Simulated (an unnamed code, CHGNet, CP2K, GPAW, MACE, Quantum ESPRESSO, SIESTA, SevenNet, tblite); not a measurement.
## CP2K runs on BPO4 (I-4) (96 atoms)

Wanted: CP2K inputs and outputs for BPO4 (I-4) (96 atoms), checked against a plane-wave reference.

Calculated with CP2K 2026.2; the method is named at each step.

The database entry behind the starting cell is an old determination (1934), so it need not match the best structure at ambient conditions.

### 1. Set-up

The cell holds 96 atoms: 16 B, 16 P and 64 O. Its edges and angles: a = 8.664 Å, b = 8.664 Å, c = 13.280 Å, α = 90.0°, β = 90.0°, γ = 90.0°. It derives from BPO4 (I-4), repeated 2×2×2. BPO4, space group I-4, structure from the Crystallography Open Database, 2 x 2 x 2 conventional cells; every coordinate displaced by a Gaussian of 0.01 Å. Then every atom was moved at random, 0.02 Å r.m.s. a Cartesian component.

The yardstick, on the same geometry:

* method: Kohn-Sham DFT, PBE, SSSP efficiency 1.3.0 pseudopotentials, plane waves (Quantum ESPRESSO 7.5); sssp-pbe-1.3.0-efficiency, cutoffs 60/480 Ry, Γ point
* r.m.s. force component: 1.295 eV/Å
* longest force: 7.436 eV/Å
* pressure: 9.621 GPa
* gap (highest filled to lowest empty level): 7.168 eV
* time: 2 min on 4 MPI ranks of Arm Neoverse V2, shared host
* CPU time: 8 min

### 2. PBE, DZVP-MOLOPT-SR, 600/50 Ry, OT CG

Method: Kohn-Sham DFT, PBE, GTH-PBE pseudopotentials, Gaussian and plane waves, DZVP-MOLOPT-SR-GTH, orbital transformation.

Input file input.inp:

```
&GLOBAL
  PROJECT cell
  RUN_TYPE ENERGY_FORCE
  PRINT_LEVEL LOW
&END GLOBAL
&FORCE_EVAL
  METHOD QS
  STRESS_TENSOR ANALYTICAL
  &DFT
    BASIS_SET_FILE_NAME BASIS_MOLOPT
    POTENTIAL_FILE_NAME GTH_POTENTIALS
    &MGRID
      CUTOFF 600
      REL_CUTOFF 50
      NGRIDS 5
    &END MGRID
    &QS
      EPS_DEFAULT 1.0E-12
    &END QS
    &SCF
      SCF_GUESS ATOMIC
      EPS_SCF 1.0E-06
      MAX_SCF 30
      &OT
        MINIMIZER CG
        PRECONDITIONER FULL_ALL
        ENERGY_GAP 0.001
      &END OT
      &OUTER_SCF
        EPS_SCF 1.0E-06
        MAX_SCF 8
      &END OUTER_SCF
      &PRINT
        &RESTART OFF
        &END RESTART
      &END PRINT
    &END SCF
    &XC
      &XC_FUNCTIONAL PBE
      &END XC_FUNCTIONAL
    &END XC
    &PRINT
      &MULLIKEN ON
      &END MULLIKEN
      &LOWDIN ON
      &END LOWDIN
      &MO_CUBES
        NHOMO 1
        NLUMO 4
        WRITE_CUBE F
      &END MO_CUBES
    &END PRINT
  &END DFT
  &SUBSYS
    &CELL
      A 8.66400 0.00000 0.00000
      B 0.00000 8.66400 0.00000
      C 0.00000 0.00000 13.28000
    &END CELL
    &TOPOLOGY
      COORD_FILE_NAME structure.xyz
      COORD_FILE_FORMAT XYZ
    &END TOPOLOGY
    &KIND B
      BASIS_SET DZVP-MOLOPT-SR-GTH-q3
      POTENTIAL GTH-PBE-q3
    &END KIND
    &KIND P
      BASIS_SET DZVP-MOLOPT-SR-GTH-q5
      POTENTIAL GTH-PBE-q5
    &END KIND
    &KIND O
      BASIS_SET DZVP-MOLOPT-SR-GTH-q6
      POTENTIAL GTH-PBE-q6
    &END KIND
  &END SUBSYS
  &PRINT
    &FORCES ON
    &END FORCES
    &STRESS_TENSOR ON
    &END STRESS_TENSOR
  &END PRINT
&END FORCE_EVAL
```

Input file structure.xyz:

```xyz
96

B 0.01923 2.16141 1.67262
B 2.16635 8.63012 4.94547
P 8.65291 0.00182 13.25902
P 2.20854 2.15985 3.34696
O 0.55311 1.09860 0.86214
O 3.72708 3.22145 0.88073
O 1.10076 3.72283 5.74320
O 3.23973 0.58855 5.81930
O 2.79648 3.26217 4.19688
O 1.58439 1.00156 4.15983
O 3.30211 1.58413 2.48774
O 1.04462 2.81597 2.40434
B 0.00295 2.12840 8.28353
B 2.17657 0.01265 11.60194
P 8.65603 8.65326 6.63163
P 2.21201 2.20040 9.94752
O 0.57720 1.10509 7.46509
O 3.71088 3.18073 7.52724
O 1.13031 3.75541 12.37019
O 3.20837 0.62147 12.42649
O 2.80142 3.31103 10.77353
O 1.55337 1.03829 10.81696
O 3.31511 1.57052 9.11340
O 0.99731 2.74822 9.08259
B 8.65664 6.48717 1.68364
B 2.18619 4.32368 4.98093
P 8.64078 4.34846 13.27296
P 2.16834 6.49670 3.30486
O 0.57390 5.44220 0.85975
O 3.74909 7.56220 0.83186
O 1.08681 8.08689 5.81385
O 3.18125 4.93034 5.73683
O 2.76130 7.66946 4.19728
O 1.59452 5.41422 4.20617
O 3.29397 5.94203 2.48017
O 1.02339 7.11973 2.45189
B 0.00477 6.51619 8.29469
B 2.18610 4.36518 11.63076
P 0.00858 4.32845 6.63827
P 2.15205 6.47565 9.94778
O 0.60865 5.47218 7.49430
O 3.73141 7.55717 7.52259
O 1.08941 8.07935 12.40432
O 3.21764 4.91058 12.37908
O 2.76884 7.60491 10.83914
O 1.52980 5.34370 10.83143
O 3.28470 5.86778 9.12150
O 1.03448 7.09486 9.10742
B 4.34950 2.17657 1.67036
B 6.47911 8.66010 4.98279
P 4.34863 8.65490 13.27137
P 6.45988 2.19208 3.36210
O 4.94342 1.09478 0.88604
O 8.06731 3.23618 0.89401
O 5.45312 3.73210 5.78012
O 7.54790 0.61142 5.76644
[... 36 atom lines left out ...]
O 7.07771 7.64815 10.85042
O 5.87281 5.40270 10.84192
O 7.64962 5.89282 9.10317
O 5.36007 7.11505 9.08193
```

Command:

```
> OMP_NUM_THREADS=1 mpirun -np 4 cp2k.psmp -i input.inp > output.txt
```

Numbers of over 12 decimals in the logs are rounded to 6 here.

The program printed:

```text
CP2K| version string:                                       CP2K version 2026.2
 CP2K| Input file name                                                 input.inp
 GLOBAL| Basis set file name                                        BASIS_MOLOPT
 GLOBAL| Potential file name                                      GTH_POTENTIALS
 GLOBAL| Run type                                                   ENERGY_FORCE
 GLOBAL| Total number of message passing processes                             4
 GLOBAL| Number of threads for this process                                    1
 TOTAL NUMBERS AND MAXIMUM NUMBERS
  Total number of            - Atomic kinds:                                   3
                             - Atoms:                                         96
                             - Shell sets:                                    96
                             - Shells:                                       480
                             - Primitive Cartesian functions:                448
                             - Cartesian basis functions:                   1344
                             - Spherical basis functions:                   1248
  Maximum angular momentum of- Orbital basis functions:                        2
                             - Local part of the GTH pseudopotential:          2
                             - Non-local part of the GTH pseudopotential:      2
 SCF PARAMETERS         Density guess:                                    ATOMIC
                        max_scf:                                              30
                        eps_scf:                                        1.00E-06
                        Outer loop SCF in use
                        eps_scf                                         1.00E-06
                        max_scf                                                8
 Extrapolation method: initial_guess
 Number of electrons:                                                        512
[... lines left out ...]
  Step     Update method      Convergence         Total energy    Change
[... lines left out ...]
  Exchange-correlation energy:                               -275.527590
  Total energy:                                             -1179.987444
  outer SCF iter =    1 RMS gradient =   0.13E-04 energy =      -1179.9874435679
  ----------------------------------- OT ---------------------------------------
  Minimizer      : CG                  : conjugate gradient
  Preconditioner : FULL_ALL            : diagonalization, state selective
  Precond_solver : DEFAULT
  Line search    : 2PNT                : 2 energies, one gradient
  stepsize       :    0.15000000                  energy_gap     :    0.00100000
  eps_taylor     :   0.10000E-15                  max_taylor     :             4
  ----------------------------------- OT ---------------------------------------
  Step     Update method      Convergence         Total energy    Change
[...]
- OT LS       0.24E+00                    -1179.9874677857
     2 OT CG       0.24E+00     0.00000616     -1179.9874713141 -2.43E-05
     - OT LS       0.81E-01                    -1179.9874698479
     3 OT CG       0.81E-01     0.00000054     -1179.9874718040 -4.90E-07
  *** SCF run converged in     3 steps ***
  Electronic density on regular grids:       -512.0000000000        0.0000000000
  Core density on regular grids:              511.9999999997       -0.0000000003
  Total charge density on r-space grids:       -0.0000000003
  Total charge density g-space grids:          -0.0000000003
  Overlap energy of the core charge distribution:               1.52596e-05
  Self energy of the core charge distribution:              -3017.042037
  Core Hamiltonian energy:                                    868.651242
  Hartree energy:                                            1243.930755
  Exchange-correlation energy:                               -275.527447
  Total energy:                                             -1179.987472
  outer SCF iter =    2 RMS gradient =   0.54E-06 energy =      -1179.9874718040
  outer SCF loop converged in   2 iterations or   64 steps
 !-----------------------------------------------------------------------------!
                     Mulliken Population Analysis
 #  Atom  Element  Kind  Atomic population                           Net charge
       1     B        1          2.764448                              0.235552
       2     B        1          2.779109                              0.220891
       3     P        2          4.161160                              0.838840
[...]
# Total charge                            512.000000                  0.000000
 !-----------------------------------------------------------------------------!
 LOWDIN POPULATION ANALYSIS
 #  Atom  Element  Kind  Atomic population                           Net charge
[...]
95     O        3          6.239615                             -0.239615
      96     O        3          6.246731                             -0.246731
 # Total charge                            512.000000                  0.000000
  Eigenvalues of the occupied subspace spin            1
      -0.72436092     -0.71157731     -0.70827239     -0.70487713
      -0.70306369     -0.70099028     -0.69730136     -0.69570063
      -0.69381305     -0.69058730     -0.68800236     -0.68781882
[...]
0.07407529      0.07451106      0.07615491      0.07851329
 Fermi Energy [eV] :    2.136455
  Using OT eigensolver for additional unoccupied orbitals spin            1
  Lowest Eigenvalues of the unoccupied subspace spin            1
 WARNING : did not converge in ot_eigensolver
 number of iterations          299  exceeded maximum
 current gradient / target gradient   6.4583927722503746E-005  /    1.0000000000000001E-005
       0.34963908      0.37485568      0.37846854      0.38078857
 HOMO - LUMO gap [eV] :    7.377708
 ENERGY| Total FORCE_EVAL ( QS ) energy [hartree]          -1179.987472
 FORCES| Atomic forces [hartree/bohr]
 FORCES|   Atom     x               y               z               |f|
 FORCES|      1 -1.57009690E-02  4.65752864E-03 -4.44658890E-03   1.69701253E-02
 FORCES|      2 -2.14570823E-02  2.61644574E-02  3.88089611E-02   5.14890345E-02
 FORCES|      3 -2.70076017E-02 -8.27305686E-03  1.06759793E-02   3.01965322E-02
[...]
FORCES|     95 -1.82304640E-02 -9.59017887E-03  1.66559884E-02   2.64904378E-02
 FORCES|     96  4.04854714E-02  2.61390554E-03  3.62603065E-02   5.44124593E-02
 FORCES| Sum    -1.35408920E-03 -5.85517658E-03 -1.15861826E-02
 FORCES| Total atomic force                                       1.30520603E-02
 STRESS| Analytical stress tensor [bar]
 STRESS|                        x                   y                   z
 STRESS|      x        1.11491176789E+05  -5.28426764007E+03   2.67792327796E+03
 STRESS|      y       -5.28426764007E+03   1.05985194446E+05   1.78046608446E+04
 STRESS|      z        2.67792327796E+03   1.78046608446E+04   9.82400829602E+04
 STRESS| 1/3 Trace                                             1.05238818065E+05
```

Banners, paths, timers and routine set-up lines are dropped from the logs unmarked, and long logs keep their key lines alone; longer cuts are marked.

The solver for the empty levels stopped short of its threshold, so the gap is rough.

Compared with the plane-wave run:

- r.m.s. force component: 1.338 eV/Å
- r.m.s. difference of force components: 143.6 meV/Å
- longest difference of force vectors: 455.6 meV/Å
- force difference over r.m.s. force: 11.09 %
- slope of forces against the reference's: 1.028
- correlation of force components: 0.9946
- gap (highest filled to lowest empty level): 7.378 eV
- gap difference: 0.2095 eV
- pressure: 10.52 GPa
- pressure difference: 0.9026 GPa

Length of the force difference by element (eV/Å):

```tsv
element	atoms	mean	most
B	16	0.05	0.11
O	64	0.29	0.46
P	16	0.075	0.25
```

Local excerpt of 9 atoms (numbers count through the whole input) about O77, whose charge lies farthest from its element's mean; x, y, z are measured from there.

```tsv
atom	x	y	z	distance (Å)	bonds	Mulliken charge (e)	Fx	Fy	Fz (eV/Å)
O77	0.00	0.00	0.00	0.00	2	-0.20	1.64	0.17	0.27
B73	-0.54	1.01	0.82	1.41	4	0.22	-1.15	1.40	-0.45
P75	-0.52	-1.15	-0.80	1.49	4	0.85	-2.48	-1.12	-3.26
O84	0.47	1.61	1.60	2.32	2	-0.24	0.93	0.86	1.28
O35	-1.60	0.46	1.64	2.34	2	-0.24	0.55	-1.11	-0.28
O30	-1.15	2.08	0.00	2.38	2	-0.28	-1.08	-1.43	0.87
O44	-1.68	-0.57	-1.74	2.48	2	-0.27	2.77	0.88	2.52
O67	0.59	-1.74	-1.70	2.50	2	-0.26	-0.99	-0.56	1.50
O6	-1.17	-2.26	0.04	2.54	2	-0.27	-0.14	0.45	-0.68
```

Forces lie 11 % from the reference's; the SCF took 64 steps.

The difference per atom is largest on O (0.29 eV/Å on average, against 0.075 on P). The forces add up to 0.67 eV/Å instead of zero, usually a sign of too coarse a grid.

### 3. GFN1-xTB, OT DIIS

Method: GFN1-xTB tight binding (the program's own implementation), orbital transformation.

Input file input.inp:

```
&GLOBAL
  PROJECT cell
  RUN_TYPE ENERGY_FORCE
  PRINT_LEVEL LOW
&END GLOBAL
&FORCE_EVAL
  METHOD QS
  STRESS_TENSOR ANALYTICAL
  &DFT
    &QS
      METHOD XTB
      &XTB
        GFN_TYPE 1
        DO_EWALD T
        CHECK_ATOMIC_CHARGES F
      &END XTB
    &END QS
    &SCF
      SCF_GUESS ATOMIC
      EPS_SCF 1.0E-06
      MAX_SCF 30
      &OT
        MINIMIZER DIIS
        PRECONDITIONER FULL_SINGLE_INVERSE
      &END OT
      &OUTER_SCF
        EPS_SCF 1.0E-06
        MAX_SCF 8
      &END OUTER_SCF
      &PRINT
        &RESTART OFF
        &END RESTART
      &END PRINT
    &END SCF
    &PRINT
      &MULLIKEN ON
      &END MULLIKEN
      &MO_CUBES
        NHOMO 1
        NLUMO 4
        WRITE_CUBE F
      &END MO_CUBES
    &END PRINT
  &END DFT
  &SUBSYS
    &CELL
      A 8.66400 0.00000 0.00000
      B 0.00000 8.66400 0.00000
      C 0.00000 0.00000 13.28000
    &END CELL
    &COORD
      B 0.01923 2.16141 1.67262
      B 2.16635 8.63012 4.94547
      P 8.65291 0.00182 13.25902
      P 2.20854 2.15985 3.34696
      O 0.55311 1.09860 0.86214
      O 3.72708 3.22145 0.88073
      O 1.10076 3.72283 5.74320
      O 3.23973 0.58855 5.81930
      O 2.79648 3.26217 4.19688
      O 1.58439 1.00156 4.15983
      O 3.30211 1.58413 2.48774
      O 1.04462 2.81597 2.40434
      B 0.00295 2.12840 8.28353
      B 2.17657 0.01265 11.60194
      P 8.65603 8.65326 6.63163
      P 2.21201 2.20040 9.94752
      O 0.57720 1.10509 7.46509
      O 3.71088 3.18073 7.52724
      O 1.13031 3.75541 12.37019
      O 3.20837 0.62147 12.42649
[... 72 atom lines left out ...]
      O 7.07771 7.64815 10.85042
      O 5.87281 5.40270 10.84192
      O 7.64962 5.89282 9.10317
      O 5.36007 7.11505 9.08193
    &END COORD
  &END SUBSYS
  &PRINT
    &FORCES ON
    &END FORCES
    &STRESS_TENSOR ON
    &END STRESS_TENSOR
  &END PRINT
&END FORCE_EVAL
```

Command:

```
> OMP_NUM_THREADS=1 cp2k.psmp -i input.inp > output.txt
```

The program printed:

```text
CP2K| version string:                                       CP2K version 2026.2
 CP2K| Input file name                                                 input.inp
 GLOBAL| Basis set file name                                           BASIS_SET
 GLOBAL| Potential file name                                           POTENTIAL
 GLOBAL| Run type                                                   ENERGY_FORCE
 GLOBAL| Total number of message passing processes                             1
 GLOBAL| Number of threads for this process                                    1
[... lines left out ...]
 Number of electrons:                                                        512
[... lines left out ...]
  Step     Update method    Convergence         Total energy    Change
[... lines left out ...]
  Total energy:                                              -371.344125
[... lines left out ...]
  Step     Update method    Convergence         Total energy    Change
[... lines left out ...]
  *** SCF run converged in    12 steps ***
[... lines left out ...]
  Total energy:                                              -371.363328
[... lines left out ...]
  outer SCF loop converged in   2 iterations or   42 steps
[... lines left out ...]
      -0.84032218     -0.83883174     -0.83755717     -0.83726646
[...]
-0.46267155     -0.46203054     -0.46164386     -0.45985200
      -0.45848944     -0.45778417     -0.45644007     -0.45526170
 Fermi Energy [eV] :  -12.388301
 ENERGY| Total FORCE_EVAL ( QS ) energy [hartree]           -371.363328
 FORCES| Atomic forces [hartree/bohr]
 FORCES|   Atom     x               y               z               |f|
 FORCES|      1 -1.21549762E-02  4.91585647E-03 -3.97485301E-03   1.37006769E-02
 FORCES|      2 -1.82835396E-02  2.08994847E-02  3.44282353E-02   4.42309808E-02
 FORCES|      3 -2.60020215E-02 -7.42190442E-03  6.71567817E-03   2.78619834E-02
[...]
FORCES|     95 -1.97015970E-02  9.37492913E-04  2.00315453E-02   2.81121793E-02
 FORCES|     96  3.81440322E-02 -6.60557049E-03  3.57516377E-02   5.26951645E-02
 FORCES| Sum    -1.33157374E-14 -2.85882429E-15  9.20097332E-15
 FORCES| Total atomic force                                       1.64359256E-14
 STRESS| Analytical stress tensor [bar]
 STRESS|                        x                   y                   z
 STRESS|      x        9.73989524465E+04  -4.93985457389E+03   2.74260843228E+03
 STRESS|      y       -4.93985457389E+03   9.20536855948E+04   1.63592378460E+04
 STRESS|      z        2.74260843228E+03   1.63592378460E+04   1.12398813046E+05
 STRESS| 1/3 Trace                                             1.00617150362E+05
```

Against the reference:

- r.m.s. force component: 1.203 eV/Å
- r.m.s. difference of force components: 260.2 meV/Å
- longest difference of force vectors: 1079 meV/Å
- force difference over r.m.s. force: 20.09 %
- slope of forces against the reference's: 0.911
- correlation of force components: 0.981
- pressure: 10.06 GPa
- pressure difference: 0.4404 GPa

Against the first run (11 %), the force difference from the reference is 20 % (42 SCF steps against 64); the model has changed, so this is no error of the program alone.

(Part 1 of 2 ends here.)

[Also dropped from logs without a mark: logging warnings of Python, and SIESTA's first energy breakdown and zero terms.]

[Logs are printed without paths, hosts, clocks, repeated set-up lines and the standing remarks that a program may print on its own settings, such as how far it seeks lower states.]

[Hosts, paths, dates, database ids (printed as entryN), source tags and the programs' standing remarks are cut or masked in the printed files.]
